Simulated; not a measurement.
# CrAgS2: which magnetic order is lowest, part 2 of 2

A self-consistent run ends on one state, which hangs on the start. Several orders of CrAgS2 are therefore started and their energies compared.

Plane-wave spin-polarised DFT; first run at PBEsol with U = 3.5 eV on Cr d; each input names its own settings.

So far, largest site moment (μB): step 2 (run 1 (ferro ++++)) 2.93; step 3 (run 2 (antiferro ++−−)) 2.90; step 4 (start 3: antiferro +−−+) 2.91; step 5 (start 4: antiferro q=(0,0,1/2) +−+−+−+−) 2.93.

**6. Order 5, typed as antiferro q=(0,1/2,0) +−+−+−−+**

To compare like with like, the orbital state of the lowest run so far is carried over.

This order needs a doubled cell of 32 atoms.

This run holds the same structure in another cell (b 8.715 → 17.431 Å, c 24.162 → 12.081 Å).

Contents of input.yaml:

```yaml
crystal:
  lattice:
    - [8.5335114523, -1.7714530717, 0.0]
    - [17.0670229046, 3.5429061434, 0.0]
    - [-7.1720310159, 0.0, 9.7215998803]
  atoms:
    - { symbol: Cr, position: [0.000296, 0.000148, 0.504292], spin: 3.0 }
    - { symbol: Cr, position: [0.000296, 0.500148, 0.504292], spin: -3.0 }
    - { symbol: Cr, position: [0.49886, 0.24943, 0.246246], spin: 3.0 }
    - { symbol: Cr, position: [0.49886, 0.74943, 0.246246], spin: -3.0 }
    - { symbol: Cr, position: [0.000332, 0.000166, 0.004251], spin: 3.0 }
    - { symbol: Cr, position: [0.000332, 0.500166, 0.004251], spin: -3.0 }
    - { symbol: Cr, position: [0.4989115, 0.24945575, 0.746292], spin: -3.0 }
    - { symbol: Cr, position: [0.4989115, 0.74945575, 0.746292], spin: 3.0 }
[... 20 atom lines left out ...]
    - { symbol: S, position: [0.4044255, 0.20221275, 0.337664] }
    - { symbol: S, position: [0.4044255, 0.70221275, 0.337664] }
    - { symbol: S, position: [0.898575, 0.4492875, 0.083638] }
    - { symbol: S, position: [0.898575, 0.9492875, 0.083638] }
magnetization:
  spin_polarized: true
kpoints:
  mp_grid: { grid: [10, 5, 4] }
hamiltonian:
  xc: pbesol
  hubbard:
    occupation_matrices:
      a0_more:
        matrix:
          - [0.928, 0.0839, 0.0, 0.1244, 0.0]
          - [0.0839, 0.863, 0.0, -0.1832, 0.0]
          - [0.0, 0.0, 0.5886, 0.0, 0.1488]
          - [0.1244, -0.1832, 0.0, 0.7132, 0.0]
          - [0.0, 0.0, 0.1488, 0.0, 0.9293]
      a0_less:
        matrix:
          - [0.0861, -0.0329, 0.0, -0.0498, 0.0]
          - [-0.0329, 0.1143, 0.0, 0.079, 0.0]
          - [0.0, 0.0, 0.2325, 0.0, -0.058]
          - [-0.0498, 0.079, 0.0, 0.1795, 0.0]
          - [0.0, 0.0, -0.058, 0.0, 0.0862]
      a1_more:
        matrix:
          - [0.9242, 0.0839, 0.0, 0.1293, 0.0]
          - [0.0839, 0.8697, 0.0, -0.1787, 0.0]
          - [0.0, 0.0, 0.5838, 0.0, 0.1455]
          - [0.1293, -0.1787, 0.0, 0.7107, 0.0]
          - [0.0, 0.0, 0.1455, 0.0, 0.9324]
      a1_less:
        matrix:
          - [0.0868, -0.0331, 0.0, -0.0522, 0.0]
          - [-0.0331, 0.112, 0.0, 0.0787, 0.0]
          - [0.0, 0.0, 0.2331, 0.0, -0.0564]
          - [-0.0522, 0.0787, 0.0, 0.1807, 0.0]
          - [0.0, 0.0, -0.0564, 0.0, 0.0858]
      a2_more:
        matrix:
          - [0.928, 0.0839, 0.0, 0.1245, 0.0]
          - [0.0839, 0.8632, 0.0, -0.1831, 0.0]
          - [0.0, 0.0, 0.5884, 0.0, 0.1487]
          - [0.1245, -0.1831, 0.0, 0.7131, 0.0]
          - [0.0, 0.0, 0.1487, 0.0, 0.9294]
      a2_less:
        matrix:
          - [0.0861, -0.0329, 0.0, -0.0499, 0.0]
          - [-0.0329, 0.1142, 0.0, 0.079, 0.0]
          - [0.0, 0.0, 0.2326, 0.0, -0.058]
          - [-0.0499, 0.079, 0.0, 0.1795, 0.0]
          - [0.0, 0.0, -0.058, 0.0, 0.0861]
      a3_more:
        matrix:
          - [0.9242, 0.0839, 0.0, 0.1293, 0.0]
          - [0.0839, 0.8697, 0.0, -0.1788, 0.0]
          - [0.0, 0.0, 0.5839, 0.0, 0.1456]
          - [0.1293, -0.1788, 0.0, 0.7106, 0.0]
          - [0.0, 0.0, 0.1456, 0.0, 0.9323]
      a3_less:
        matrix:
          - [0.0868, -0.0332, 0.0, -0.0522, 0.0]
          - [-0.0332, 0.112, 0.0, 0.0787, 0.0]
          - [0.0, 0.0, 0.2332, 0.0, -0.0564]
          - [-0.0522, 0.0787, 0.0, 0.1808, 0.0]
          - [0.0, 0.0, -0.0564, 0.0, 0.0859]
    sites:
      - { site: 0, l: d, u_eff: 3.5, starting_ns: [{ spin: up, occupation_matrix: a0_more }, { spin: down, occupation_matrix: a0_less }] }
      - { site: 1, l: d, u_eff: 3.5, starting_ns: [{ spin: up, occupation_matrix: a0_less }, { spin: down, occupation_matrix: a0_more }] }
      - { site: 2, l: d, u_eff: 3.5, starting_ns: [{ spin: up, occupation_matrix: a1_more }, { spin: down, occupation_matrix: a1_less }] }
      - { site: 3, l: d, u_eff: 3.5, starting_ns: [{ spin: up, occupation_matrix: a1_less }, { spin: down, occupation_matrix: a1_more }] }
      - { site: 4, l: d, u_eff: 3.5, starting_ns: [{ spin: up, occupation_matrix: a2_more }, { spin: down, occupation_matrix: a2_less }] }
      - { site: 5, l: d, u_eff: 3.5, starting_ns: [{ spin: up, occupation_matrix: a2_less }, { spin: down, occupation_matrix: a2_more }] }
      - { site: 6, l: d, u_eff: 3.5, starting_ns: [{ spin: up, occupation_matrix: a3_less }, { spin: down, occupation_matrix: a3_more }] }
      - { site: 7, l: d, u_eff: 3.5, starting_ns: [{ spin: up, occupation_matrix: a3_more }, { spin: down, occupation_matrix: a3_less }] }
scf:
  occupations: { method: fermi_dirac, width: 0.02 }
  lower_state_search: "off"
checkpoint:
  write: ground.run
  compress: false
  write_wavefunctions: false
  write_every: 100000
```

Launch:

```sh
$ dft run input.yaml --threads 32 --pin off --max-ram 143360MiB --backend cuda --events-out ev --progress --plain --runs-dir out
```

Run time: 0.03 s. Hardware: 32 threads of Arm Neoverse V2, shared host; peak memory 0.035 GiB.

The program refused the input before any cycle.

The program's message: “Error: lattice basis is severely non-reduced: shortest translation is 7.0858 Å, but the {-1,0,1}³ search on the as-given basis sees 8.7154 Å — symmetry detection works on the as-given basis, and so do …”

**7. Energies of the orders**

Lowest of the starts tried; no proof of the ground state. Ranking, by row:

```tsv
typed order	final state	order kept	energy over the lowest (meV an atom)	energy (meV a magnetic atom)	largest moment (μB)	net moment (μB a cell)	atoms
ferro ++++	ferromagnetic	yes	0	0	2.93	12	16
antiferro ++--	antiferromagnetic	yes	0.506	2.026	2.905	0	16
antiferro q=(0,0,1/2) +-+-+-+-	antiferromagnetic	yes	2.537	10.15	2.933	0	32
antiferro +--+	antiferromagnetic	yes	5.072	20.29	2.91	0	16
```

**8. Check by the couplings**

Couplings from a run on the lowest state (constrained moments), the nearest shells, then any above a tenth of the largest J:

```tsv
pair	distance (Å)	mean J (meV)	range within the shell (meV)
Cr–Cr	3.43	1.97	0.018
Cr–Cr	3.54	6.28	0.45
Cr–Cr	3.57	6.61	0
Cr–Cr	6.04	0.531	0.075
Cr–Cr	6.07	0.650	0
Cr–Cr	6.15	0.652	0
Cr–Cr	7.00	-1.07	0.031
Cr–Cr	7.09	-0.952	0.068
```

With E = −Σ J e·e over ordered pairs, summed pair by pair out to 9.39 Å, the orders cost (meV a magnetic atom):

```tsv
typed order	self-consistent	from the couplings
ferro ++++	0.0	0.0
antiferro ++--	2.0	2.6
antiferro q=(0,0,1/2) +-+-+-+-	10.1	10.3
antiferro +--+	20.3	21.1
```

**9. Summary of results**

```
lowest state found                : ferromagnetic (typed ferro ++++)
largest site moment in that state : 2.93 μB
net moment a cell in that state   : 12 μB
next state                        : antiferromagnetic, 2.03 meV a magnetic atom higher
```

Of the runs that finished, the ferromagnetic state from the start «ferro ++++» lies lowest, with moments up to 2.93 μB, 2.0 meV a magnetic atom below the next, an antiferromagnetic state. The moments on Cr change by no more than 2 % between the orders, so they keep their size. A coupling run on the lowest state with moments reads a negative rotation (-7.0 meV a cell at q = (-0.50, -0.50, 0.00) of its cell, a point of a coarse mesh), so another order, collinear or not, may lie lower; for orders in the ranking the self-consistent energies outweigh this reading. The couplings rank the orders as the self-consistent runs do; the largest miss is 0.787 meV, on an order at 20.3 meV. Not in the ranking, since the run did not finish: «antiferro q=(0,1/2,0) +−+−+−−+».

**Limits.** Only 4 distinct collinear end states were compared; further patterns, canted and longer-period orders are not in the ranking. Computed site moments are spin alone, inside a sphere; measured ones hold the orbital part as well. The cell is a computed entry of a database, at its computed volume; whether it is the phase that this substance takes at low temperature was not checked, so the results belong to this structure alone.

Calculation against experiment:

| quantity | measured | PBEsol with U = 3.5 eV on Cr d |
| --- | --- | --- |
| moment (Cr) (μB) | 2.66 | 2.93 (+10.1 %) |

Measured values from arxiv:1009.2616 (2010).

Verdict: The moment is off by +10.1 %. No cell relaxation is part of this session.

[Logs and program files are shortened in this print: banners, set-up blocks, solver, clock and traceback lines can be left out without a mark of their own.]

[Logs are printed without paths, hosts, clocks, repeated set-up lines and the standing remarks that a program may print on its own settings, such as how far it seeks lower states.]

[Hosts, paths, dates, database ids (printed as entryN), source tags and the programs' standing remarks are cut or masked in the printed files.]

[Where a cell is said to come from a database of computed structures, the database is the Materials Project.]
